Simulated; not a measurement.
# Charge state −1 of As_O in Al2O3 (R-3c), part 2 of 2

How does the lattice of Al2O3 (R-3c) respond to As_O at charge −1, and which states lie at the filling edge? The model is a cell of 120 host atoms with 1 O taken out and 1 As put in.

Plane-wave PAW DFT, PBEsol; relaxation and single points of a defect supercell at fixed charge in a uniform background.

So far. Step 3 (Single point on the relaxed structure): Under PBEsol at the first k-point of a 2×2×2 shifted mesh, the highest filled state is spread over 4 of 120 atoms, and the lowest empty one, 3.80 eV above it, is spread over 116 of 120 atoms.

## 4. A twin run

A result that moves with a numerical setting isn't converged in it, so settings are changed against the first run's last step.

Contents of qm1.try0/input.yaml:

```yaml
crystal:
  lattice:
    - [9.54773486, 0.0, 0.0]
    - [-4.77386743, 8.26858093, 0.0]
    - [0.0, 0.0, 13.01480709]
  atoms:
    - { symbol: Al, position: [0.00341476, 0.00459338, 0.64822921] }
    - { symbol: Al, position: [0.17014837, 0.33209906, 0.31381944] }
[... 62 atom lines left out ...]
    - { symbol: Al, position: [0.66293173, 0.29600755, 0.51072135] }
[... 14 atom lines left out ...]
    - { symbol: O, position: [0.82656987, 0.48148021, 0.4050129] }
[... 1 atom line left out ...]
    - { symbol: O, position: [0.48411401, 0.34056908, 0.76032609] }
[... 8 atom lines left out ...]
    - { symbol: Al, position: [0.4628599, 0.49587167, 0.65538239] }
[... 7 atom lines left out ...]
    - { symbol: Al, position: [0.84523144, 0.66622891, 0.47193649] }
[... 2 atom lines left out ...]
    - { symbol: Al, position: [0.83323182, 0.67832695, 0.69429702] }
[... 2 atom lines left out ...]
    - { symbol: O, position: [0.85400131, 0.50546678, 0.75692552] }
[... 1 atom line left out ...]
    - { symbol: As, position: [0.66349774, 0.49648461, 0.58315822] }
[... 1 atom line left out ...]
    - { symbol: O, position: [0.64859112, 0.65966708, 0.76124497] }
[... 3 atom lines left out ...]
    - { symbol: O, position: [0.67236356, 0.68698659, 0.40930686] }
[... 3 atom lines left out ...]
    - { symbol: O, position: [0.8402486, 0.83303216, 0.5857695] }
[... 2 atom lines left out ...]
    - { symbol: O, position: [0.99998302, 0.67325549, 0.58040871] }
  host:
    repeats: [2, 2, 1]
    atoms:
      - { symbol: Al, position: [0.0, 0.0, 0.64792089] }
      - { symbol: Al, position: [0.33333333, 0.66666667, 0.31458755] }
      # ... 28 more atoms of the perfect host
total_charge: -1
basis:
  ecutwfc: "400 eV"
  xc_grid: 2
hamiltonian:
  xc: pbesol
kpoints:
  mp_grid: { grid: [1, 1, 1], shift: [0.0, 0.0, 0.0] }
scf:
  occupations: { method: fixed }
  max_iter: 100
output:
  forces: true
  eigenvalues: true
  charged_corrections:
    epsilon: [3.3, 3.3, 3.26]
    static_epsilon: [9.72, 9.72, 11.81]
    defect_position: [0.680261, 0.513594, 0.583333]
```

Started as:

```console
> dft run input.yaml --threads 4 --pin off --max-ram 6594MiB --backend cpu --events-out ev --progress --plain --runs-dir out
```

Elapsed: 12 s, on 4 threads of Arm Neoverse V2, shared host; peak memory 1.4 GiB.

The change under test: kpoints.mp_grid.shift = [0.0, 0.0, 0.0] (was [0.25, 0.25, 0.25]) and basis.ecutwfc = "400 eV" (was 420). Keys that steer the run, such as step limits, occupations and the start, can differ too, as the input shows.

The energy moves by 1.367 eV against the sound run on this structure.

## 5. One more run at this charge

The first relaxation is repeated from another random start, with a change in its input.

Contents of qm1.try2/input.yaml:

```yaml
crystal:
  lattice:
    - [9.54773486, 0.0, 0.0]
    - [-4.77386743, 8.26858093, 0.0]
    - [0.0, 0.0, 13.01480709]
  atoms:
    - { symbol: Al, position: [0.0, 0.0, 0.64792089] }
    - { symbol: Al, position: [0.16666667, 0.33333333, 0.31458755] }
[... 62 atom lines left out ...]
    - { symbol: Al, position: [0.66666667, 0.33333333, 0.51874578] }
[... 7 atom lines left out ...]
    - { symbol: O, position: [0.51373678, 0.33333333, 0.41666667] }
[... 6 atom lines left out ...]
    - { symbol: O, position: [0.81959655, 0.48626322, 0.41666667] }
[... 10 atom lines left out ...]
    - { symbol: Al, position: [0.5, 0.5, 0.64792089] }
[... 7 atom lines left out ...]
    - { symbol: Al, position: [0.83333333, 0.66666667, 0.48125422] }
[... 2 atom lines left out ...]
    - { symbol: Al, position: [0.83333333, 0.66666667, 0.68541245] }
[... 2 atom lines left out ...]
    - { symbol: O, position: [0.84707012, 0.5, 0.75] }
[... 1 atom line left out ...]
    - { symbol: As, position: [0.68040345, 0.51373678, 0.58333333] }
[... 1 atom line left out ...]
    - { symbol: O, position: [0.65292988, 0.65292988, 0.75] }
[... 3 atom lines left out ...]
    - { symbol: O, position: [0.66666667, 0.68040345, 0.41666667] }
[... 3 atom lines left out ...]
    - { symbol: O, position: [0.83333333, 0.81959655, 0.58333333] }
[... 2 atom lines left out ...]
    - { symbol: O, position: [0.98626322, 0.66666667, 0.58333333] }
  host:
    repeats: [2, 2, 1]
    atoms:
      - { symbol: Al, position: [0.0, 0.0, 0.64792089] }
      - { symbol: Al, position: [0.33333333, 0.66666667, 0.31458755] }
      # ... 28 more atoms of the perfect host
total_charge: -1
basis:
  ecutwfc: 420
  xc_grid: 2
hamiltonian:
  xc: pbesol
kpoints:
  mp_grid: { grid: [1, 1, 1], shift: [0.25, 0.25, 0.25] }
scf:
  occupations: { method: fixed }
  max_iter: 100
output:
  forces: true
  charged_corrections:
    epsilon: [3.3, 3.3, 3.26]
    static_epsilon: [9.72, 9.72, 11.81]
    defect_position: [0.680261, 0.513594, 0.583333]
relax:
  f_tol: 0.02
  max_steps: 40
  random_displacement: { seed: 3670 }
  constraints:
    - { sites: [0, 1, 2, 3, 4, 5, 6, 7, 8, 9, 10, 11, 12, 13, 14, 15, 16, 17, 18, 19, 20, 21, 22, 23, 24, 25, 26, 27, 28, 29, 30, 31, 32, 33, 34, 35, 36, 37, 38, 39, 40, 41, 42, 43, 44, 45, 46, 47, 48, 49, 50, 51, 52, 53, 54, 55, 56, 57, 58, 59, 60, 61, 62, 63, 65, 66, 67, 68, 69, 70, 71, 73, 74, 75, 76, 77, 78, 80, 82, 83, 84, 85, 86, 87, 88, 89, 91, 92, 93, 94, 95, 96, 97, 99, 100, 102, 103, 105, 107, 109, 110, 111, 113, 114, 115, 117, 118], fix: xyz }
```

Wall time 92 s (4 threads); peak memory 2.4 GiB; 5.7 min of CPU time.

The run converged with other settings, drawn as a test and not checked for convergence; the results below rest on the first set.

What was changed: neighbours alone relax (within 2.8 A).

Its energy stands 1.325 eV above that of the sound run.

From the caveats of place-levels on the PBEsol run of this state at a 2×2×2 shifted mesh, each cut to its opening words:

- charge −1: how wide its charge is, is not read beside other atoms or cores, and a band state would take no correction

## 6. Results

```json
{
  "charge": "−1",
  "total moment": "none, the run has no spin polarisation",
  "energy gained in the first finished relaxation of this state as set up": "11.90 eV, from the randomly displaced start",
  "largest displacement from the ideal sites": "0.35 Å",
  "neighbours of As107": "Al 2.13, Al 2.13, Al 2.22, Al 2.22, O 2.78, O 2.78, O 2.81, O 2.81, O 2.84, O 2.84 Å",
  "correction by place-levels, image charge and alignment (PBEsol)": "0.01 eV",
  "move of As107 off its site": "0.16 Å",
  "highest filled state at the first k-point": "spread over 4 of 120 atoms",
  "lowest empty state at the first k-point": "3.80 eV above it, spread over 116 of 120 atoms"
}
```

In words: At charge −1 the cell relaxes by 11.90 eV from its start (a figure that depends in part on that start) in its first finished relaxation; after the last one (PBEsol) atoms stand up to 0.35 Å from the ideal sites; at the first k-point the highest filled state is spread over 4 of 120 atoms and the lowest empty one lies 3.80 eV above it. place-levels (PBEsol) holds charge −1 at 0 μB, and puts (0/−1) at 3.51 eV above the valence top, with a gap of 6.03 eV. The energy fell by 11.904 eV from the randomly displaced start; against the sites as typed, Al91 ends farthest off, by 0.35 Å, once the mean shift is taken out. Keep in mind: PBEsol makes the gap too small and tends to spread out bound carriers.

[Logs are printed without paths, hosts, clocks, repeated set-up lines and the standing remarks that a program may print on its own settings, such as how far it seeks lower states.]

[Hosts, paths, dates, database ids (printed as entryN), source tags and the programs' standing remarks are cut or masked in the printed files.]

[A defect's name tells the site on which it was built; relaxed atoms can leave that site.]

[For some hosts the program warned that the k-mesh of the response run may be too coarse for force constants and the static dielectric constant; such warnings are not shown here.]
